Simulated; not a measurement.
# LiMnPO4: paramagnetic NMR shifts

Aim: the shifts that the unpaired electrons of Mn give to the NMR lines of 7Li, 31P and 17O in LiMnPO4 at 320 K.

Method: DFT, r2SCAN, plane-wave PAW, default files (PAW set soft_2), collinear spin, scalar-relativistic.

### 1. Set-up

The cell holds 28 atoms: 4 Mn, 4 P, 16 O and 4 Li. Its edges and angles: a = 5.697 Å, b = 6.333 Å, c = 9.321 Å, α = 76.8°, β = 84.5°, γ = 75.1°.

The cell is a computed entry of the Materials Project; it need not be the form that is stable at ambient conditions. The atoms were relaxed beforehand at this level of theory at fixed cell, with all moments parallel.

### 2. All moments parallel

The hyperfine field is read from the state with all Mn moments parallel, which stands for the saturated paramagnet.

File input.yaml:

```yaml
crystal:
  lattice:
    - [5.696573, 0.0, 0.0]
    - [1.632773, 6.119332, 0.0]
    - [0.896558, 1.971034, 9.065685]
  atoms:
    - { symbol: Mn, position: [0.2644983785, 0.665834991, 0.0868984396], spin: 5.0 }
    - { symbol: Mn, position: [0.8485904884, 0.4293136923, 0.3040319877], spin: 5.0 }
    - { symbol: Mn, position: [0.1514095116, 0.5706863077, 0.6959680123], spin: 5.0 }
    - { symbol: Mn, position: [0.7355016215, 0.334165009, 0.9131015604], spin: 5.0 }
    - { symbol: P, position: [0.7961236882, 0.809166131, 0.9464620366] }
    - { symbol: P, position: [0.6723451987, 0.6834657188, 0.5750378401] }
    - { symbol: P, position: [0.3276548013, 0.3165342812, 0.4249621599] }
    - { symbol: P, position: [0.2038763118, 0.190833869, 0.0535379634] }
    - { symbol: O, position: [0.4137087401, 0.7733626705, 0.6371327265] }
    - { symbol: O, position: [0.2123178539, 0.5562466632, 0.3357719007] }
    - { symbol: O, position: [0.5862912599, 0.2266373295, 0.3628672735] }
    - { symbol: O, position: [0.6511900539, 0.683909485, 0.4098290735] }
    - { symbol: O, position: [0.3488099461, 0.316090515, 0.5901709265] }
    - { symbol: O, position: [0.1517960657, 0.1737930168, 0.410475467] }
    - { symbol: O, position: [0.7876821461, 0.4437533368, 0.6642280993] }
    - { symbol: O, position: [0.8482039343, 0.8262069832, 0.589524533] }
    - { symbol: O, position: [0.6927923337, 0.0443301248, 0.8513044468] }
    - { symbol: O, position: [0.152166544, 0.1846041487, 0.8951887124] }
    - { symbol: O, position: [0.3903905012, 0.3306314604, 0.0541400517] }
    - { symbol: O, position: [0.6096094988, 0.6693685396, 0.9458599483] }
    - { symbol: O, position: [0.3072076663, 0.9556698752, 0.1486955532] }
    - { symbol: O, position: [0.847833456, 0.8153958513, 0.1048112876] }
    - { symbol: O, position: [0.9513638454, 0.300920964, 0.1164971193] }
    - { symbol: O, position: [0.0486361546, 0.699079036, 0.8835028807] }
    - { symbol: Li, position: [0.638155161, 0.9768529529, 0.2430894107] }
    - { symbol: Li, position: [0.2393792625, 0.8572016748, 0.3752466311] }
    - { symbol: Li, position: [0.7606207375, 0.1427983252, 0.6247533689] }
    - { symbol: Li, position: [0.361844839, 0.0231470471, 0.7569105893] }
magnetization:
  spin_polarized: true
kpoints:
  mp_grid: { grid: [4, 4, 3] }
scf:
  lower_state_search: "off"
  occupations: { method: fermi_dirac, width: 0.02 }
hamiltonian:
  xc: r2scan
output:
  efg:
    contact_densities: true
    quadrupole_moments_barn: { Mn: 0.33, O: -0.02558, Li: -0.0401 }
  forces: false
  write_density: true
  write_potential: true
  elf: true
  volumetric_format: npy
```

On the command line:

```
> dft run input.yaml --threads 4 --pin off --max-ram 16384MiB --backend cpu --events-out ev --progress --plain --runs-dir out
```

Numbers of over 12 decimals in the logs are rounded to 6 here.

The log of the run:

```text
[a pick of lines, long numbers rounded; other set-up, energy and force rows are left out]
Functional definition: r2SCAN
Crystal: 28 atoms, lattice volume = 316.023 Å³
Basis set: ecut = 500 eV, 8055 PW (Γ), exchange–correlation on 180×192×288 points (64 copies of the dense FFT grid, shifted against one another)
Symmetry: 2 space group operations
Magnetic group: BNS 2.4 (UNI 4), of the structure as read, at distance tolerance 6.8e-5 Å
k-points: 26 of 48
Functional: x = r2scan, c = r2scan; τ floored in thin density (d = 2e-4 eV/Å³)
SCF iter   1: F=-28043.761165 eV  HF=-28630.266703 eV  |F-HF|=5.87e2  |Δ(HF+E_count)|=         —  Δρ=3.05e-1 (↑9.95e-2 ↓3.05e-1)  dr2=6.36e2  dr2_τ=1.94e0  dr2_m=3.63e1  M=9.121 μB ∫|m|=9.670 μB  β_m=0.30  ethr=3.10e-3  ⟨swp⟩=6.5  Hψ=29997  notcnv=0  defer=449
preconditioner: auto → Kerker (q_TF=auto, 2.502 Å⁻¹)  [metal: Δε(μ)=0.000 eV  Ē_g=14.944 eV  σ=0.020 eV  W_gap=0.00  n_scr=84 (ndim 8)  ℏωp=25.4 eV  f_vac=0.002  D(μ)=29.63/eV (n_scr^D=374)]
SCF iter   2: F=-28579.175742 eV  HF=-28599.295812 eV  |F-HF|=2.01e1  |Δ(HF+E_count)|=    3.10e1  Δρ=5.55e-2 (↑5.54e-2 ↓5.55e-2)  dr2=3.13e1  dr2_τ=1.94e0  dr2_m=2.27e-1  M=20.000 μB ∫|m|=20.005 μB  β_m=0.30  ethr=3.10e-3  ⟨swp⟩=4.6  Hψ=15860  notcnv=0  defer=1271  κ⁻¹=1.0e0(r=1)
preconditioner: auto → Resta (q_TF=auto, 2.502 Å⁻¹)  ε∞=3.5  [insulator: Δε(μ)=2.590 eV  Ē_g=15.968 eV  σ=0.020 eV  W_gap=1.00  n_scr=84 (ndim 8)  ℏωp=25.4 eV  f_vac=0.002  D(μ)=0.00/eV (n_scr^D=0)  ε∞_Penn≈3.5]
SCF iter   3: F=-28591.407187 eV  HF=-28595.128497 eV  |F-HF|=3.72e0  |Δ(HF+E_count)|=    4.17e0  Δρ=3.14e-2 (↑2.98e-2 ↓3.14e-2)  dr2=9.45e0  dr2_τ=1.57e-1  dr2_m=1.85e-1  M=20.000 μB ∫|m|=20.004 μB  β_m=1.20  ethr=3.10e-3  ⟨swp⟩=3.0  Hψ=13648  notcnv=0  defer=1278
SCF iter   4: F=-28594.507454 eV  HF=-28594.704928 eV  |F-HF|=1.97e-1  |Δ(HF+E_count)|=   4.24e-1  Δρ=1.81e-2 (↑1.81e-2 ↓1.80e-2)  dr2=3.31e0  dr2_τ=5.50e-2  dr2_m=4.21e-3  M=20.000 μB ∫|m|=20.040 μB  β_m=1.20  ethr=3.10e-3  ⟨swp⟩=3.6  Hψ=13483  notcnv=0  defer=1285  κ⁻¹=1.0e0(r=1)
SCF iter   5: F=-28595.469776 eV  HF=-28595.256971 eV  |F-HF|=2.13e-1  |Δ(HF+E_count)|=   5.52e-1  Δρ=9.87e-3 (↑9.87e-3 ↓9.63e-3)  dr2=6.95e-1  dr2_τ=1.29e-2  dr2_m=1.53e-2  M=20.000 μB ∫|m|=20.054 μB  β_m=1.20  ethr=1.76e-3  ⟨swp⟩=3.1  Hψ=10968  notcnv=0  defer=1287  κ⁻¹=6.6e-2(r=2)
SCF iter   6: F=-28595.596173 eV  HF=-28595.497548 eV  |F-HF|=9.86e-2  |Δ(HF+E_count)|=   2.41e-1  Δρ=5.93e-3 (↑5.93e-3 ↓5.14e-3)  dr2=1.87e-1  dr2_τ=4.06e-3  dr2_m=1.22e-2  M=20.000 μB ∫|m|=20.046 μB  β_m=1.20  ethr=3.70e-4  ⟨swp⟩=3.6  Hψ=9761  notcnv=0  defer=1287  κ⁻¹=5.2e-2(r=3)
SCF iter   7: F=-28595.612373 eV  HF=-28595.613380 eV  |F-HF|=1.01e-3  |Δ(HF+E_count)|=   1.16e-1  Δρ=2.23e-3 (↑2.23e-3 ↓1.92e-3)  dr2=4.24e-2  dr2_τ=7.47e-4  dr2_m=3.36e-4  M=20.000 μB ∫|m|=20.039 μB  β_m=1.20  ethr=9.94e-5  ⟨swp⟩=3.2  Hψ=12660  notcnv=0  defer=1287  κ⁻¹=3.1e-3(r=4)
SCF iter   8: F=-28595.617940 eV  HF=-28595.617261 eV  |F-HF|=6.79e-4  |Δ(HF+E_count)|=   3.88e-3  Δρ=1.12e-3 (↑9.01e-4 ↓1.12e-3)  dr2=1.13e-2  dr2_τ=1.95e-4  dr2_m=2.44e-4  M=20.000 μB ∫|m|=20.039 μB  β_m=1.20  ethr=2.26e-5  ⟨swp⟩=2.8  Hψ=7498  notcnv=0  defer=1287  κ⁻¹=1.6e-3(r=5)
SCF iter   9: F=-28595.619414 eV  HF=-28595.617889 eV  |F-HF|=1.53e-3  |Δ(HF+E_count)|=   6.28e-4  Δρ=4.45e-4 (↑4.08e-4 ↓4.45e-4)  dr2=1.27e-3  dr2_τ=3.60e-5  dr2_m=1.54e-5  M=20.000 μB ∫|m|=20.038 μB  β_m=1.20  ethr=5.99e-6  ⟨swp⟩=2.5  Hψ=10527  notcnv=0  defer=1287  κ⁻¹=1.0e-4(r=6)
SCF iter  10: F=-28595.619713 eV  HF=-28595.619046 eV  |F-HF|=6.66e-4  |Δ(HF+E_count)|=   1.16e-3  Δρ=2.62e-4 (↑2.62e-4 ↓2.44e-4)  dr2=4.68e-4  dr2_τ=1.42e-5  dr2_m=3.16e-6  M=20.000 μB ∫|m|=20.038 μB  β_m=1.20  ethr=6.76e-7  ⟨swp⟩=2.1  Hψ=11390  notcnv=0  defer=1287  κ⁻¹=4.2e-5(r=7)
SCF iter  11: F=-28595.619773 eV  HF=-28595.619789 eV  |F-HF|=1.55e-5  |Δ(HF+E_count)|=   7.42e-4  Δρ=1.19e-4 (↑1.19e-4 ↓7.95e-5)  dr2=9.90e-5  dr2_τ=1.75e-6  dr2_m=4.62e-6  M=20.000 μB ∫|m|=20.038 μB  β_m=1.20  ethr=2.49e-7  ⟨swp⟩=2.2  Hψ=11358  notcnv=0  defer=1287  κ⁻¹=6.8e-6(r=8)
SCF iter  12: F=-28595.620003 eV  HF=-28595.620010 eV  |F-HF|=6.77e-6  |Δ(HF+E_count)|=   2.21e-4  Δρ=3.90e-5 (↑3.87e-5 ↓3.90e-5)  dr2=1.88e-5  dr2_τ=3.09e-7  dr2_m=7.23e-8  M=20.000 μB ∫|m|=20.038 μB  β_m=1.20  ethr=5.26e-8  ⟨swp⟩=2.2  Hψ=10763  notcnv=0  defer=1287  κ⁻¹=3.8e-6(r=8)
SCF iter  13: F=-28595.620008 eV  HF=-28595.620002 eV  |F-HF|=6.34e-6  |Δ(HF+E_count)|=   7.77e-6  Δρ=2.32e-5 (↑2.32e-5 ↓2.31e-5)  dr2=5.69e-6  dr2_τ=1.06e-7  dr2_m=2.86e-8  M=20.000 μB ∫|m|=20.038 μB  β_m=1.20  ethr=9.98e-9  ⟨swp⟩=2.4  Hψ=9622  notcnv=0  defer=1287  κ⁻¹=4.8e-6(r=8)
SCF iter  14: F=-28595.620011 eV  HF=-28595.620009 eV  |F-HF|=1.64e-6  |Δ(HF+E_count)|=   7.20e-6  Δρ=1.11e-5 (↑1.11e-5 ↓1.01e-5)  dr2=1.03e-6  dr2_τ=2.04e-8  dr2_m=3.43e-8  M=20.000 μB ∫|m|=20.038 μB  β_m=1.20  ethr=3.03e-9  ⟨swp⟩=2.0  Hψ=10508  notcnv=0  defer=1287  κ⁻¹=7.0e-6(r=8)
SCF iter  15: F=-28595.620011 eV  HF=-28595.620011 eV  |F-HF|=9.84e-8  |Δ(HF+E_count)|=   1.75e-6  Δρ=8.39e-6 (↑8.39e-6 ↓5.55e-6)  dr2=4.95e-7  dr2_τ=5.33e-9  dr2_m=1.31e-8  M=20.000 μB ∫|m|=20.038 μB  β_m=1.20  ethr=5.48e-10  ⟨swp⟩=2.3  Hψ=10656  notcnv=0  defer=1287  κ⁻¹=6.0e-6(r=8)
[...]
atom  10  O  V_zz =    +8.176174   η = 0.1893   by run symmetry: allowed   C_q = -5.0571 MHz
            electrostatic potential = -621.212337 V   contact ρ = 2151.413856 e/Å³   contact ρ_s (e/Å³): all electrons +0.756163, valence +0.830866
  atom  11  O  V_zz =    +8.560822   η = 0.4303   by run symmetry: allowed   C_q = -5.2951 MHz
            electrostatic potential = -621.330827 V   contact ρ = 2151.147327 e/Å³   contact ρ_s (e/Å³): all electrons +0.568485, valence +0.621460
  atom  12  O  V_zz =    +8.739710   η = 0.5261   by run symmetry: allowed   C_q = -5.4057 MHz
            electrostatic potential = -621.172031 V   contact ρ = 2150.807745 e/Å³   contact ρ_s (e/Å³): all electrons +0.372412, valence +0.412161
  atom  13  O  V_zz =    +8.739710   η = 0.5261   by run symmetry: allowed   C_q = -5.4057 MHz
            electrostatic potential = -621.172031 V   contact ρ = 2150.807745 e/Å³   contact ρ_s (e/Å³): all electrons +0.372412, valence +0.412161
  atom  14  O  V_zz =    +8.159529   η = 0.4526   by run symmetry: allowed   C_q = -5.0468 MHz
            electrostatic potential = -621.471647 V   contact ρ = 2151.351319 e/Å³   contact ρ_s (e/Å³): all electrons +0.485032, valence +0.555689
  atom  15  O  V_zz =    +8.176174   η = 0.1893   by run symmetry: allowed   C_q = -5.0571 MHz
            electrostatic potential = -621.212337 V   contact ρ = 2151.413856 e/Å³   contact ρ_s (e/Å³): all electrons +0.756163, valence +0.830866
  atom  16  O  V_zz =    +8.159529   η = 0.4526   by run symmetry: allowed   C_q = -5.0468 MHz
            electrostatic potential = -621.471647 V   contact ρ = 2151.351319 e/Å³   contact ρ_s (e/Å³): all electrons +0.485032, valence +0.555689
  atom  17  O  V_zz =    +8.639486   η = 0.4091   by run symmetry: allowed   C_q = -5.3437 MHz
            electrostatic potential = -621.136224 V   contact ρ = 2150.836628 e/Å³   contact ρ_s (e/Å³): all electrons +0.460312, valence +0.506939
  atom  18  O  V_zz =    +7.916957   η = 0.1052   by run symmetry: allowed   C_q = -4.8968 MHz
            electrostatic potential = -621.313642 V   contact ρ = 2151.502097 e/Å³   contact ρ_s (e/Å³): all electrons +0.608167, valence +0.677113
  atom  19  O  V_zz =    +8.531088   η = 0.5483   by run symmetry: allowed   C_q = -5.2767 MHz
            electrostatic potential = -621.070690 V   contact ρ = 2151.101425 e/Å³   contact ρ_s (e/Å³): all electrons +0.923474, valence +0.991311
  atom  20  O  V_zz =    +8.531088   η = 0.5483   by run symmetry: allowed   C_q = -5.2767 MHz
            electrostatic potential = -621.070690 V   contact ρ = 2151.101425 e/Å³   contact ρ_s (e/Å³): all electrons +0.923474, valence +0.991311
  atom  21  O  V_zz =    +8.639486   η = 0.4091   by run symmetry: allowed   C_q = -5.3437 MHz
            electrostatic potential = -621.136224 V   contact ρ = 2150.836628 e/Å³   contact ρ_s (e/Å³): all electrons +0.460312, valence +0.506939
  atom  22  O  V_zz =    +7.916957   η = 0.1052   by run symmetry: allowed   C_q = -4.8968 MHz
            electrostatic potential = -621.313642 V   contact ρ = 2151.502097 e/Å³   contact ρ_s (e/Å³): all electrons +0.608167, valence +0.677113
  atom  23  O  V_zz =    +8.450441   η = 0.5398   by run symmetry: allowed   C_q = -5.2268 MHz
            electrostatic potential = -621.112793 V   contact ρ = 2151.028010 e/Å³   contact ρ_s (e/Å³): all electrons +0.864070, valence +0.949706
  atom  24  O  V_zz =    +8.450441   η = 0.5398   by run symmetry: allowed   C_q = -5.2268 MHz
            electrostatic potential = -621.112793 V   contact ρ = 2151.028010 e/Å³   contact ρ_s (e/Å³): all electrons +0.864070, valence +0.949706
  atom  25  Li V_zz =    -0.212788   η = 0.4540   by run symmetry: allowed   C_q = +0.2063 MHz
            electrostatic potential = -169.621436 V   contact ρ = 93.973101 e/Å³   contact ρ_s (e/Å³): all electrons +0.004846, valence +0.004401
  atom  26  Li V_zz =    -0.242361   η = 0.5950   by run symmetry: allowed   C_q = +0.2350 MHz
            electrostatic potential = -169.374556 V   contact ρ = 93.928495 e/Å³   contact ρ_s (e/Å³): all electrons +0.003856, valence +0.003496
  atom  27  Li V_zz =    -0.242361   η = 0.5950   by run symmetry: allowed   C_q = +0.2350 MHz
            electrostatic potential = -169.374556 V   contact ρ = 93.928495 e/Å³   contact ρ_s (e/Å³): all electrons +0.003856, valence +0.003496
  atom  28  Li V_zz =    -0.212788   η = 0.4540   by run symmetry: allowed   C_q = +0.2063 MHz
            electrostatic potential = -169.621436 V   contact ρ = 93.973101 e/Å³   contact ρ_s (e/Å³): all electrons +0.004846, valence +0.004401
--- Band table (eV; the first three rows and the last of 52) ---
  k-point 0 ↑: bands = ["-77.7064", "-77.7062", "-77.6967", "-77.6967", "-45.2613", "-45.2612", "-45.2549", "-45.2546", "-45.2247", "-45.2245", "-45.1989", "-45.1989", "-45.1374", "-45.1337", "-45.1249", "-45.1248", "-39.6514", "-39.6512", "-39.4429", "-39.4429", "-16.6479", "-16.3274", "-16.3154", "-16.1064", "-14.1762", "-14.1323", "-14.0277", "-14.0086", "-13.9084", "-13.8578", "-13.7937", "-13.7625", "-13.7493",  [...]
  k-point 1 ↑: bands = ["-77.7064", "-77.7062", "-77.6967", "-77.6967", "-45.2613", "-45.2612", "-45.2549", "-45.2546", "-45.2247", "-45.2245", "-45.1989", "-45.1989", "-45.1374", "-45.1337", "-45.1249", "-45.1248", "-39.6514", "-39.6512", "-39.4429", "-39.4429", "-16.6393", "-16.3717", "-16.2771", "-16.1114", "-14.1757", "-14.1261", "-14.0131", "-14.0018", "-13.9184", "-13.8529", "-13.7966", "-13.7624", "-13.7493",  [...]
  k-point 2 ↑: bands = ["-77.7064", "-77.7062", "-77.6967", "-77.6967", "-45.2613", "-45.2612", "-45.2549", "-45.2546", "-45.2247", "-45.2245", "-45.1989", "-45.1989", "-45.1374", "-45.1337", "-45.1249", "-45.1249", "-39.6514", "-39.6512", "-39.4429", "-39.4429", "-16.5970", "-16.3684", "-16.2931", "-16.1385", "-14.1661", "-14.1353", "-14.0661", "-13.9520", "-13.9420", "-13.8636", "-13.7948", "-13.7737", "-13.7392",  [...]
  k-point 25 ↓: bands = ["-71.2316", "-71.2316", "-71.2013", "-71.2010", "-39.6504", "-39.6502", "-39.4416", "-39.4416", "-38.8713", "-38.8712", "-38.8139", "-38.8133", "-38.7601", "-38.7599", "-38.7525", "-38.7524", "-38.6614", "-38.6613", "-38.6337", "-38.6276", "-16.4219", "-16.2904", "-16.1423", "-16.1252", "-14.1392", "-14.0969", "-13.9376", "-13.8668", "-13.8093", "-13.8008", "-13.7191", "-13.7041", "-13.6430", [...]
[key lines of the parts left out:]
SCF converged after 17 iterations
Magnetization: 20.0000 μB (104.0000 up, 84.0000 down)
Free energy (F): -28595.620011 eV
Fermi energy:    8.047704 eV
```

Run time: 2.3 min. Hardware: 4 threads of Arm Neoverse V2, shared host; peak memory 3.2 GiB.

The cell holds 20.00 μB on 4 Mn, so S = 2.50. The contact field is B = (2μ₀/3) μB ρ_s, 7.769 T for 1 e/Å³, and A_iso = γB/(2πS) sums over all ions. The valence part leaves out the polarisation of the shells that the files keep in the core (H has none; for Li and Na most or all inner electrons count as valence):

| site | atom | atoms in cell | links to Mn | field (T) | valence part (T) | A_iso (MHz) |
| --- | --- | --- | --- | --- | --- | --- |
| Li(1) | 25 | 2 | 4 Mn through links of 88 to 133° (5) | 0.0377 | 0.0342 | 0.249 |
| Li(2) | 26 | 2 | 5 Mn through links of 83° (1), 94 to 98° (2) and 122 to 130° (3) | 0.0300 | 0.0272 | 0.198 |
| P(1) | 5 | 2 | 6 Mn through links of 96° (2), 114 to 120° (3) and 128 to 132° (2) | 2.62 | 2.47 | 18.1 |
| P(2) | 6 | 2 | 4 Mn through links of 89° (1), 101° (1) and 122 to 124° (3) | 2.14 | 2.02 | 14.8 |
| O(1) | 9 | 2 | bonded to 1 Mn at 2.17 Å | 4.42 | 4.83 | -10.2 |
| O(2) | 10 | 2 | bonded to 2 Mn at 2.28 to 2.47 Å | 5.87 | 6.46 | -13.6 |
| O(3) | 12 | 2 | bonded to 1 Mn at 2.10 Å | 2.89 | 3.20 | -6.68 |
| O(4) | 14 | 2 | bonded to 1 Mn at 2.18 Å | 3.77 | 4.32 | -8.70 |
| O(5) | 17 | 2 | bonded to 1 Mn at 2.12 Å | 3.58 | 3.94 | -8.26 |
| O(6) | 18 | 2 | bonded to 2 Mn at 2.32 to 2.71 Å | 4.73 | 5.26 | -10.9 |
| O(7) | 19 | 2 | bonded to 2 Mn at 2.14 to 2.26 Å | 7.17 | 7.70 | -16.6 |
| O(8) | 23 | 2 | bonded to 2 Mn at 2.07 to 2.30 Å | 6.71 | 7.38 | -15.5 |

Spin density in the bc plane at fractional x = 0.239, with atoms of Mn and P and O and Li within 0.2 Å of it.

Ten even steps from '0' (0.0 e/Å³) to '9' (7.1 e/Å³), each cell a mean:
```
000000000000000000
000000000000000000
000000000000000000
000000000000000000
000000000000000000
000000000000000000
000000000220000000
000000000121000000
000000000000000000
000000000000000000
000000000000000000
000000000000000000
000000000000000000
000000000000000000
000000000000000000
000000000000000000
000000000000000000
000000000000000000
000000000000000000
000000000000000000
000000000013310000
000000000016940000
000000000003630000
000000000000000000
```
Columns run along b (6.3 Å), rows up along c (9.3 Å). Atoms in or near the plane, at fractional coordinates: Mn at (0.67, 0.09), P at (0.19, 0.05), O at (0.56, 0.34), Li at (0.86, 0.38).

[end of part 1 of 2]

[Logs are printed without paths, hosts, clocks, repeated set-up lines and the standing remarks that a program may print on its own settings, such as how far it seeks lower states.]

[Hosts, paths, dates, database ids (printed as entryN), source tags and the programs' standing remarks are cut or masked in the printed files.]
